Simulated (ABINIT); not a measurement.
## Ga2O3 (C2/m): a self-consistent loop beyond G0W0, cycle by cycle

Aim: iterate the self-energy on Ga2O3 (C2/m) and follow the gap from cycle to cycle.

Calculated with ABINIT 10.8.3; PBE and many-body steps on it, plane waves.

**The experiments to reproduce.**

- Gap 5.04 eV: direct optical gap from Tauc plot; UV-vis transmittance; 300 K; film (two-step MBE film, (-201) oriented) on c-sapphire (“Structural and surface characterizations of 2D β-In2Se3/3D β-Ga2O3 heterostructures grown on c-Sapphire substrates by molecular beam epitaxy”, 2024, pmc:10907755).

- Gap 4.5 eV: optical absorption edge from ellipsometry; spectroscopic ellipsometry; film (oxidised 75 nm GaSe layer, annealed at 800 C in oxygen) on Al2O3 (“Thin Ga2O3 Layers by Thermal Oxidation of van der Waals GaSe Nanostructures for Ultraviolet Photon Sensing”, 2024, pmc:11320379).

- Gap 4.88 eV: optical direct gap from Tauc plot; optical transmission, Tauc plot; film (as-deposited 50 nm PLD film, (-201) oriented) on c-plane sapphire (“beta-phase (AlxGa1-x)2O3 thin film with Al composition more than 70%”, 2020, arxiv:2005.05799).

- Gap 4.6 eV: optical gap, direct-transition analysis, x = 0.0; diffuse reflectance, Tauc plot; 300 K; powder (solid-state synthesised powder, 1400 C in air) (“Photoelectric Studies as the Key to Understanding the Nonradiative Processes in Chromium Activated NIR Materials”, 2024, pmc:11328124).

- Gap 5.135 eV: direct optical gap from Tauc plot, annealed film; UV-Vis absorption, Tauc plot; 300 K; film (RF sputtered on (0001) sapphire, annealed in air at 800 C, about 123 nm thick) (“High-Performance Deep Ultraviolet Photodetector Based on NiO/β-Ga2O3 Heterojunction”, 2020, pmc:7036083).

This is a selection; 6 further reports are not listed.

### Step 1. Set-up

The structure is monoclinic, space group C2/m (No. 12). Conventional cell: a = 12.214 Å, b = 3.037 Å, c = 5.798 Å, α = 90.00°, β = 103.83°, γ = 90.00°. Nearest to Ga lie 4 O at 1.83 to 1.86 Å. Nearest to Ga lie 6 O at 1.94 to 2.07 Å. Nearest to O lie 3 Ga at 1.83 to 1.94 Å. Nearest to O lie 4 Ga at 1.86 to 2.07 Å. Nearest to O lie 3 Ga at 1.83 to 1.94 Å. Farther neighbours and most contacts between anions are not listed.

Structure file:

```cif
data_structure
_symmetry_space_group_name_H-M 'P 1'
_symmetry_Int_Tables_number 1
_cell_length_a 6.2930
_cell_length_b 6.2930
_cell_length_c 5.7981
_cell_angle_alpha 103.414
_cell_angle_beta 103.414
_cell_angle_gamma 27.928
_cell_volume 104.42
loop_
_atom_site_label
_atom_site_type_symbol
_atom_site_fract_x
_atom_site_fract_y
_atom_site_fract_z
_atom_site_occupancy
Ga1 Ga 0.09050 0.09050 0.79460 1
Ga2 Ga 0.90950 0.90950 0.20540 1
Ga3 Ga 0.65866 0.65866 0.31402 1
Ga4 Ga 0.34134 0.34134 0.68598 1
O5 O 0.16450 0.16450 0.10980 1
O6 O 0.83550 0.83550 0.89020 1
O7 O 0.17330 0.17330 0.56320 1
O8 O 0.82670 0.82670 0.43680 1
O9 O 0.49590 0.49590 0.25660 1
O10 O 0.50410 0.50410 0.74340 1
```

The cell and positions come from the Crystallography Open Database and are kept as given unless a step says otherwise.

### Step 2. Empty states on the mesh, 4×4×2 mesh, 126 bands

This step: ABINIT 10.8.3; DFT, PBE, plane waves, norm-conserving pseudopotentials.

The sums over transitions need many empty states on a uniform mesh; this step solves for them.

Contents of run.abi:

```
acell 3*1.0 Angstrom
rprim 
  6.107000000000 -1.518550000000 0.000000000000
  6.107000000000 1.518550000000 0.000000000000
  -1.385988895900 0.000000000000 5.630008738000
ntypat 2
znucl 31 8
natom 10
typat 1 1 1 1 2 2 2 2 2 2
xred 
  0.090500000000 0.090500000000 0.794600000000
  0.909500000000 0.909500000000 0.205400000000
  0.658660000000 0.658660000000 0.314020000000
  0.341340000000 0.341340000000 0.685980000000
  0.164500000000 0.164500000000 0.109800000000
  0.835500000000 0.835500000000 0.890200000000
  0.173300000000 0.173300000000 0.563200000000
  0.826700000000 0.826700000000 0.436800000000
  0.495900000000 0.495900000000 0.256600000000
  0.504100000000 0.504100000000 0.743400000000
pp_dirpath "pseudos"
pseudos "Ga.upf, O.upf"
ecut 45
ngkpt 4 4 2
nshiftk 1
shiftk 0 0 0
kptopt 1
chksymbreak 0
iscf -2
irdden 1
istwfk *1
nband 126
nbdbuf 10
tolwfr 1e-09
nstep 60
prtvol 0
indata_prefix "in"
outdata_prefix "out"
tmpdata_prefix "tmp"
```

Command:

```
> OMP_NUM_THREADS=1 mpirun -n 4 abinit run.abi > log
```

Numbers of over 12 decimals in the logs are rounded to 6 here.

The log of the run:

```text
.Version 10.8.3 of ABINIT. v10.8.2 released Aug 2026.

 Symmetries : space group C2/m (# 12); Bravais mC (1-face-center monocl.)
[... echo of the input left out ...]
== DATASET  1 ==================================================================
-   mpi_nproc: 4, omp_nthreads: 1 (-1 if OMP is not activated)

--- !DatasetInfo
iteration_state: {dtset: 1, }
dimensions: {natom: 10, nkpt: 14, mband: 126, nsppol: 1, nspinor: 1, nspden: 1, mpw: 10196, }
cutoff_energies: {ecut:  45.0, pawecutdg:  -1.0, }
[...]
1.27229    1.28461    1.31962    1.33186    1.35441    1.35870    1.38610    1.40442
   1.41645    1.41730    1.43391    1.43878    1.44064    1.45650    1.48103    1.48137
   1.48845    1.52488    1.53426    1.54434    1.58031    1.59311
 prteigrs : prtvol=0 or 1, do not print more k-points.

== END DATASET(S) ==============================================================
================================================================================

 -outvars: echo values of variables after computation  --------
            nband         126
             nkpt          14
          spgroup          12
 [... the other variables as echoed above ...]

 Calculation completed.
```

Run time: 2.8 min. Hardware: 4 MPI ranks of Arm Neoverse V2, shared host; peak memory 0.72 GiB; 11 min of CPU time.

Numbers from this step:

```
gap                                                           : 2.462 eV
k of the valence top                                          : 0.5, 0.5, 0.5
k of the conduction bottom                                    : 0, 0, 0
least direct gap                                              : 2.480 eV
k points computed                                             : 14
lowest point of the top converged band, above the valence top : 33.05 eV
```

On this mesh the gap is 2.462 eV.

The density comes from a self-consistent run that is not shown.

### Step 3. Screening, 4×4×2 mesh, 116 bands, screening to 89.8 eV

The RPA dielectric matrix is built and inverted for each q.

This step: RPA screening on PBE, plane waves, norm-conserving pseudopotentials.

Changes to run.abi since step 2:

```diff
@@ -28,10 +28,11 @@
 chksymbreak 0
-iscf -2
-irdden 1
 istwfk *1
-nband 126
-nbdbuf 10
-tolwfr 1e-09
-nstep 60
-prtvol 0
+occopt 1
+irdwfk 1
+optdriver 3
+nband 116
+ecuteps 3.3
+inclvkb 2
+awtr 1
+symchi 1
 indata_prefix "in"
```

The log of the run:

```text
.Version 10.8.3 of ABINIT. v10.8.2 released Aug 2026.

 Symmetries : space group C2/m (# 12); Bravais mC (1-face-center monocl.)
[... echo of the input left out ...]
== DATASET  1 ==================================================================
-   mpi_nproc: 4, omp_nthreads: 1 (-1 if OMP is not activated)

--- !DatasetInfo
iteration_state: {dtset: 1, }
dimensions: {natom: 10, nkpt: 14, mband: 116, nsppol: 1, nspinor: 1, nspden: 1, mpw: 10196, }
cutoff_energies: {ecut:  45.0, pawecutdg:  -1.0, }
electrons: {nelect:   1.20000000E+02, charge:   0.00000000E+00, occopt:   1.00000000E+00, tsmear:   1.00000000E-02, }

 SCREENING: Calculation of the susceptibility and dielectric matrices

 Based on a program developped by R.W. Godby, V. Olevano, G. Onida, and L. Reining.
 Incorporated in ABINIT by V. Olevano, G.-M. Rignanese, and M. Torrent.
.Using double precision arithmetic ; gwpc =  8

[... cell and pseudopotentials left out ...]
--------------------------------------------------------------------------------

 ==== K-mesh for the wavefunctions ====
 Number of points in the irreducible wedge :    14
[... list of points left out ...]
 Together with  4 symmetry operations and time-reversal symmetry
 yields    32 points in the full Brillouin Zone.

 ==== Q-mesh for the screening function ====
 Number of points in the irreducible wedge :    14
[... list of points left out ...]
 Together with  4 symmetry operations and time-reversal symmetry
 yields    32 points in the full Brillouin Zone.

 setmesh: FFT mesh size selected  =    45x   45x   45
          total number of points  =        91125

 vcoul_init : cutoff-mode = AUXILIARY_FUNCTION
 q-points for optical limit:   1
     1)      0.000010    0.000020    0.000030

- screening: taking advantage of time-reversal symmetry
- Maximum band index for partially occupied states nbvw = 60
- Remaining bands to be divided among processors   nbcw = 56
- Number of bands treated by each node ~14

 Number of electrons calculated from density =  120.0000; Expected =  120.0000
 average of density, n =  0.170290
 r_s =    1.1192
 omega_plasma =   39.8061 [eV]

 calculating chi0 at frequencies [eV] :
  1    0.000000E+00    0.000000E+00
  2    0.000000E+00    3.980612E+01

--------------------------------------------------------------------------------
  q-point number  1        q = ( 0.000000, 0.000000, 0.000000) [r.l.u.]
--------------------------------------------------------------------------------
[... chi0 elements left out ...]
 For q-point:  0.000010 0.000020 0.000030
  dielectric constant =   4.1308
  dielectric constant without local fields =   4.2744

  Average fulfillment of the sum rule on Im[epsilon] for q-point    1 :     21.46  [%]
[... wings left out ...]
  q-point number  2        q = ( 0.250000, 0.000000, 0.000000) [r.l.u.]
--------------------------------------------------------------------------------
[... chi0 elements left out ...]
  Average fulfillment of the sum rule on Im[epsilon] for q-point    2 :     24.57  [%]

 [... 12 further q-points ...]
```

Run time: 6.7 min. Hardware: 4 MPI ranks; peak memory 7.1 GiB; 27 min of CPU time.

This step gave:

| Quantity | Value |
| --- | --- |
| ε∞ with local fields, on this mesh, along the program's q direction | 4.131 |
| the same without local fields | 4.274 |
| plasma frequency | 39.81 eV |
| plane waves in the screening matrix | 209 |

Local fields lower ε∞ by 3 %. On a Γ-centred mesh this coarse the value itself is usually too large, while a short band sum pulls it down.

### Step 4. G0W0

The self-energy is evaluated for the states that the input lists, and the levels follow from it, in one-shot runs by the linearised quasiparticle equation.

This step: G0W0 on PBE, plane waves, norm-conserving pseudopotentials.

Changes to run.abi since step 3:

```diff
@@ -31,8 +31,17 @@
 irdwfk 1
-optdriver 3
+optdriver 4
 nband 116
+gwcalctyp 0
+ecutsigx 45
+symsigma 1
+nkptgw 2
+kptgw 
+  0.5000000000 0.5000000000 0.5000000000
+  0.0000000000 0.0000000000 0.0000000000
+bdgw 
+  59 62
+  59 62
 ecuteps 3.3
-inclvkb 2
-awtr 1
-symchi 1
+irdscr 1
+ppmodel 1
 indata_prefix "in"
```

The log of the run:

```text
.Version 10.8.3 of ABINIT. v10.8.2 released Aug 2026.

 Symmetries : space group C2/m (# 12); Bravais mC (1-face-center monocl.)
[... echo of the input left out ...]
== DATASET  1 ==================================================================
-   mpi_nproc: 4, omp_nthreads: 1 (-1 if OMP is not activated)

--- !DatasetInfo
iteration_state: {dtset: 1, }
dimensions: {natom: 10, nkpt: 14, mband: 116, nsppol: 1, nspinor: 1, nspden: 1, mpw: 10196, }
cutoff_energies: {ecut:  45.0, pawecutdg:  -1.0, }
electrons: {nelect:   1.20000000E+02, charge:   0.00000000E+00, occopt:   1.00000000E+00, tsmear:   1.00000000E-02, }

 SIGMA: Calculation of the GW corrections

 Based on a program developped by R.W. Godby, V. Olevano, G. Onida, and L. Reining.
 Incorporated in ABINIT by V. Olevano, G.-M. Rignanese, and M. Torrent.
.Using double precision arithmetic ; gwpc =  8

[... cell and pseudopotentials left out ...]
--------------------------------------------------------------------------------

 ==== K-mesh for the wavefunctions ====
 Number of points in the irreducible wedge :    14
[... list of points left out ...]
 Together with  4 symmetry operations and time-reversal symmetry
 yields    32 points in the full Brillouin Zone.

 ==== Q-mesh for screening function ====
 Number of points in the irreducible wedge :    14
[... list of points left out ...]
 Together with  4 symmetry operations and time-reversal symmetry
 yields    32 points in the full Brillouin Zone.

 vcoul_init : cutoff-mode = AUXILIARY_FUNCTION
 q-points for optical limit:   1
     1)      0.000010    0.000020    0.000030
 setmesh: FFT mesh size selected  =    72x   72x   72
          total number of points  =       373248

 Number of electrons calculated from density =  120.0000; Expected =  120.0000
 average of density, n =  0.170290
 r_s =    1.1192
 omega_plasma =   39.8061 [eV]

 === KS Band Gaps ===
  >>>> For spin  1
   Minimum direct gap =   2.4800 [eV], located at k-point      :   0.0000  0.0000  0.0000
   Fundamental gap    =   2.4620 [eV], Top of valence bands at :   0.5000  0.5000  0.5000
                                       Bottom of conduction at :   0.0000  0.0000  0.0000
 SIGMA fundamental parameters:
 PLASMON POLE MODEL  1
 number of plane-waves for SigmaX                10161
 number of plane-waves for SigmaC and W            209
 number of plane-waves for wavefunctions         10161
 number of bands                                   116
 number of independent spin polarizations            1
 number of spinorial components                      1
 number of k-points in IBZ                          14
 number of q-points in IBZ                          14
 number of symmetry operations                       4
 number of k-points in BZ                           32
 number of q-points in BZ                           32
 number of frequencies for dSigma/dE                 9
 frequency step for dSigma/dE [eV]                0.25
 number of omega for Sigma on real axis              0
 max omega for Sigma on real axis  [eV]           0.00
 zcut for avoiding poles [eV]                     0.10

 EPSILON^-1 parameters (SCR file):
 dimension of the eps^-1 matrix on file            209
 dimension of the eps^-1 matrix used               209
 number of plane-waves for wavefunctions         10161
 number of bands                                   116
 number of q-points in IBZ                          14
 number of frequencies                               2
 number of real frequencies                          1
 number of imag frequencies                          1

 matrix elements of self-energy operator (all in [eV])

 Perturbative Calculation

--- !SelfEnergy_ee
iteration_state: {dtset: 1, }
kpoint     : [   0.500,    0.500,    0.500, ]
spin       : 1
KS_gap     :    5.235
QP_gap     :    7.429
Delta_QP_KS:    2.194
data: !SigmaeeData |
     Band     E0 <VxcDFT>   SigX SigC(E0)      Z dSigC/dE  Sig(E)    E-E0       E
       59   4.569 -20.571 -26.474   5.265   0.793  -0.261 -21.077  -0.506   4.063
       60   5.156 -20.427 -26.459   5.433   0.791  -0.264 -20.901  -0.474   4.682
       61  10.391 -16.867 -11.909  -2.894   0.833  -0.200 -15.147   1.720  12.111
       62  10.522 -16.255 -11.224  -3.007   0.832  -0.202 -14.571   1.684  12.206

--- !SelfEnergy_ee
iteration_state: {dtset: 1, }
kpoint     : [   0.000,    0.000,    0.000, ]
spin       : 1
KS_gap     :    2.480
QP_gap     :    4.124
Delta_QP_KS:    1.644
data: !SigmaeeData |
     Band     E0 <VxcDFT>   SigX SigC(E0)      Z dSigC/dE  Sig(E)    E-E0       E
       59   4.876 -20.620 -26.337   5.156   0.793  -0.262 -21.065  -0.445   4.431
       60   5.138 -20.974 -26.969   5.392   0.793  -0.261 -21.452  -0.478   4.659
       61   7.618 -15.106 -10.903  -2.824   0.845  -0.184 -13.941   1.165   8.783
       62  10.904 -15.896 -10.511  -3.248   0.836  -0.197 -14.110   1.787  12.691

== END DATASET(S) ==============================================================
================================================================================

 -outvars: echo values of variables after computation  --------
           etotal      0.0000000000E+00
            nband         116
             nkpt          14
          spgroup          12
 [... the other variables as echoed above ...]

 Calculation completed.
```

Wall time 19 s (4 MPI ranks); peak memory 6 GiB; 75 s of CPU time.

This step gave:

- G0W0 gap on the points computed: 4.101 eV
- starting gap on the mesh: 2.462 eV
- k of the valence top: 0.5, 0.5, 0.5
- k of the conduction bottom: 0, 0, 0
- Z at the valence top: 0.791
- Z at the conduction bottom: 0.845
- least direct G0W0 gap on the computed points: 4.124 eV

The gap on the mesh goes from 2.46 eV to 4.10 eV, a correction of +1.64 eV.

(Continued in part 2 of 3.)

[Paths, hosts, dates, memory and timing lines, banners, echoed tables and standing remarks are left out of the program output.]

[Logs are printed without paths, hosts, clocks, repeated set-up lines and the standing remarks that a program may print on its own settings, such as how far it seeks lower states.]

[Runs of the session that timed out or met a known fault of the program may be left out.]

[Hosts, paths, dates, database ids (printed as entryN), source tags and the programs' standing remarks are cut or masked in the printed files.]

[G0W0 gaps are taken among the corrected bands and points alone; a level outside them can change the order at an edge.]

[Where the unnamed code stands beside ABINIT at settings called matched, ABINIT's density can come from a denser mesh and the files from another edition; pairs whose starting gaps differed by over 0.03 eV were left out, so agreement reads better than it is.]
